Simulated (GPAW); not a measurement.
# Cost against accuracy in the optics of SiO2, part 2 of 2

How far do the settings move the optical read-outs of SiO2?

GPAW 26.7.0; DFT, PBE, plane-wave PAW (GPAW data sets), scalar-relativistic, RPA, optical limit.

So far, electronic dielectric constant ε∞, mean over x, y and z (by symmetry where fewer were run): step 4 (dielectric function, RPA) 2.32.

**8. ALDA kernel with scissors of 0.5 eV**

Level of this step: DFT, PBE, plane-wave PAW (GPAW data sets), scalar-relativistic, linear-response TDDFT with the ALDA kernel, optical limit (GPAW).

Input file df.py:

```python
from gpaw.response.df import DielectricFunction

df = DielectricFunction('full.gpw', frequencies={'type': 'nonlinear', 'domega0': 0.03, 'omega2': 8},
                        ecut=50,
                        eta=0.12,
                        nbands=66,
                        eshift=0.5,
                        txt='df.txt')
for direction in ['x', 'z']:
    df.get_dielectric_function(xc='ALDA', direction=direction, filename=f'df_{direction}.csv')
```

The run is started by

```sh
OMP_NUM_THREADS=1 python df.py
```

Numbers of over 12 decimals in the logs are rounded to 6 here.

The log of the run:

```text
Using integrator: PointIntegrator
NonLinearFrequencyDescriptor(from 0.000 to 48.709 eV, 462 points)
Nonperiodic BCs:  [False False False]
Using integrator: PointIntegrator
NonLinearFrequencyDescriptor(from 0.000 to 48.709 eV, 462 points)
Nonperiodic BCs:  [False False False]

Calculating chi0 body with:
    Ground state adapter containing:
    Number of spins: 1
    Number of kpoints: 180
    Number of irreducible kpoints: 55
    Number of completely occupied states: 24
    Number of partially occupied states: 24

    Linear response parametrization:
    q_c: [0.0, 0.0, 0.0]
[...]
Calculating chi0 optical extensions with:
    Ground state adapter containing:
    Number of spins: 1
    Number of kpoints: 180
    Number of irreducible kpoints: 55
    Number of completely occupied states: 24
    Number of partially occupied states: 24

    Linear response parametrization:
    Number of frequency points: 462
    Planewave cutoff: 50.0
    Number of bands: 66
    Number of planewaves: 85
    Broadening (eta): 0.12
Integrating chi0 head and wings.

Symmetries of q_c:
    Direct symmetries (Uq -> q): 2
    Indirect symmetries (TUq -> q): 2
In total 4 allowed symmetries.

55 groups of equivalent kpoints. 69.444444% reduction.

Integral kind: spectral function wings
```

Elapsed: 83 s, on 1 thread of Arm Neoverse V1, shared host; peak memory 0.75 GiB.

Read-outs, printed or worked out from the files:

| Item | Value |
| --- | --- |
| electronic dielectric constant ε∞, mean over x, y and z (by symmetry where fewer were run) | 2.326 |

The runs together, line E ∥ x. Im ε, E ∥ x against photon energy; read off at these points:

```csv
photon energy (eV),base run,ALDA kernel with scissors of 0.5 eV
0.00,0,0
0.50,9.7e-4,9.0e-4
1.00,0.00197,0.00182
1.50,0.00302,0.00279
2.00,0.00416,0.00382
2.50,0.00541,0.00494
3.00,0.00683,0.00620
3.50,0.00849,0.00765
4.00,0.0105,0.00935
4.50,0.0130,0.0114
5.00,0.0162,0.0140
5.50,0.0206,0.0173
6.00,0.0273,0.0220
6.50,0.0409,0.0290
7.00,0.0719,0.0431
7.50,0.249,0.0749
8.00,0.605,0.252
8.50,0.689,0.626
9.00,1.29,0.714
9.50,1.95,1.36
10.00,2.72,2.07
10.50,2.95,2.87
10.88,2.50,3.13
11.00,2.37,3.00
11.50,1.95,2.39
12.00,1.81,2.02
12.50,1.90,2.03
13.00,1.89,2.16
13.50,1.87,2.05
```

ε∞ goes from 2.32 to 2.33, at about the same cost with the bands' step included (this step alone took 83 s, against 60 s). Kernel and scissors change together here, so their effects are mixed.

**9. ALDA kernel with scissors of 1 eV**

ALDA on top of RPA lets exchange and correlation respond too.

df.py: that of step 8 with these lines changed.

```diff
@@ -6,3 +6,3 @@
                         nbands=66,
-                        eshift=0.5,
+                        eshift=1,
                         txt='df.txt')
```

The run is started by

```sh
OMP_NUM_THREADS=1 python df.py
```

The log of the run:

```text
Using integrator: PointIntegrator
NonLinearFrequencyDescriptor(from 0.000 to 48.709 eV, 462 points)
Nonperiodic BCs:  [False False False]
Using integrator: PointIntegrator
NonLinearFrequencyDescriptor(from 0.000 to 48.709 eV, 462 points)
Nonperiodic BCs:  [False False False]

Calculating chi0 body with:
    Ground state adapter containing:
    Number of spins: 1
    Number of kpoints: 180
    Number of irreducible kpoints: 55
    Number of completely occupied states: 24
    Number of partially occupied states: 24

    Linear response parametrization:
    q_c: [0.0, 0.0, 0.0]
[...]
Calculating chi0 optical extensions with:
    Ground state adapter containing:
    Number of spins: 1
    Number of kpoints: 180
    Number of irreducible kpoints: 55
    Number of completely occupied states: 24
    Number of partially occupied states: 24

    Linear response parametrization:
    Number of frequency points: 462
    Planewave cutoff: 50.0
    Number of bands: 66
    Number of planewaves: 85
    Broadening (eta): 0.12
Integrating chi0 head and wings.

Symmetries of q_c:
    Direct symmetries (Uq -> q): 2
    Indirect symmetries (TUq -> q): 2
In total 4 allowed symmetries.

55 groups of equivalent kpoints. 69.444444% reduction.

Integral kind: spectral function wings
```

Elapsed: 80 s, on 1 thread; peak memory 0.75 GiB.

This step gave:

* electronic dielectric constant ε∞, mean over x, y and z (by symmetry where fewer were run): 2.281

The runs together, line E ∥ x. Im ε, E ∥ x against photon energy; read off at these points:

```csv
photon energy (eV),base run,ALDA kernel with scissors of 1 eV
0.00,0,0
0.50,9.7e-4,8.0e-4
1.00,0.00197,0.00161
1.50,0.00302,0.00246
2.00,0.00416,0.00335
2.50,0.00541,0.00433
3.00,0.00683,0.00541
3.50,0.00849,0.00663
4.00,0.0105,0.00804
4.50,0.0130,0.00971
5.00,0.0162,0.0117
5.50,0.0206,0.0143
6.00,0.0273,0.0176
6.50,0.0409,0.0222
7.00,0.0719,0.0292
7.50,0.249,0.0433
8.00,0.605,0.0754
8.50,0.689,0.254
9.00,1.29,0.628
9.50,1.95,0.715
10.00,2.72,1.36
10.50,2.95,2.07
11.00,2.37,2.87
11.40,2.03,3.13
11.50,1.95,3.00
12.00,1.81,2.38
12.50,1.90,2.01
13.00,1.89,2.03
13.50,1.87,2.16
```

ε∞ goes from 2.32 to 2.28, at about the same cost with the bands' step included (this step alone took 80 s, against 60 s). Kernel and scissors change together here, so their effects are mixed.

**10. The ladder**

Times include the step that made the bands; memory is that of the last step alone.

Times are for 1 thread of Arm Neoverse V1, shared host. Results by setting:

```csv
no.,run,"electronic dielectric constant ε∞, mean over x, y and z (by symmetry where fewer were run)",time,memory (GiB)
1,"dielectric function, RPA",2.321,9.7 min,0.39
2,scissors of 2 eV,2.155,9.7 min,0.39
3,scissors of 3 eV,2.088,9.7 min,0.39
4,ALDA kernel,2.376,9.9 min,0.75
5,ALDA kernel with scissors of 0.5 eV,2.326,10 min,0.75
6,ALDA kernel with scissors of 1 eV,2.281,10 min,0.75
```

**11. Summary of results**

```yaml
electronic_dielectric_constant_eps_infinity_mean_over_x_y_and_z_by_symmetry_where_fewer_were_run_rpa: 2.32
```

In words: ε∞ moves most in “scissors of 3 eV” (-10 %), “scissors of 2 eV” (-7 %) and “ALDA kernel” (+2 %). It changes by under 1 % in “ALDA kernel with scissors of 0.5 eV”. On the mesh the gap is 6.01 eV and the least direct gap 6.33 eV, so on this mesh the band edges lie at different points. Across the runs of step 10 the electronic dielectric constant ε∞, mean over x, y and z (by symmetry where fewer were run) runs from 2.09 (scissors of 3 eV) to 2.38 (ALDA kernel). In the base spectrum excitons and phonon-assisted transitions are missing; PBE gaps are as a rule too small, which pulls the onset down and ε∞ up. In this version of GPAW the matrix elements of the optical limit are incomplete, which can lower ε − 1 by up to a tenth where first-row anions or d states rule, and shift it by more in d metals. In the base run the sum runs over mesh points 0.25 Å⁻¹ apart with no interpolation, so peaks are partly noise of the mesh and static values carry its error.

[Machine, clock and banner lines and Python warnings are left out of the logs.]

[Logs are printed without paths, hosts, clocks, repeated set-up lines and the standing remarks that a program may print on its own settings, such as how far it seeks lower states.]

[Hosts, paths, dates, database ids (printed as entryN), source tags and the programs' standing remarks are cut or masked in the printed files.]
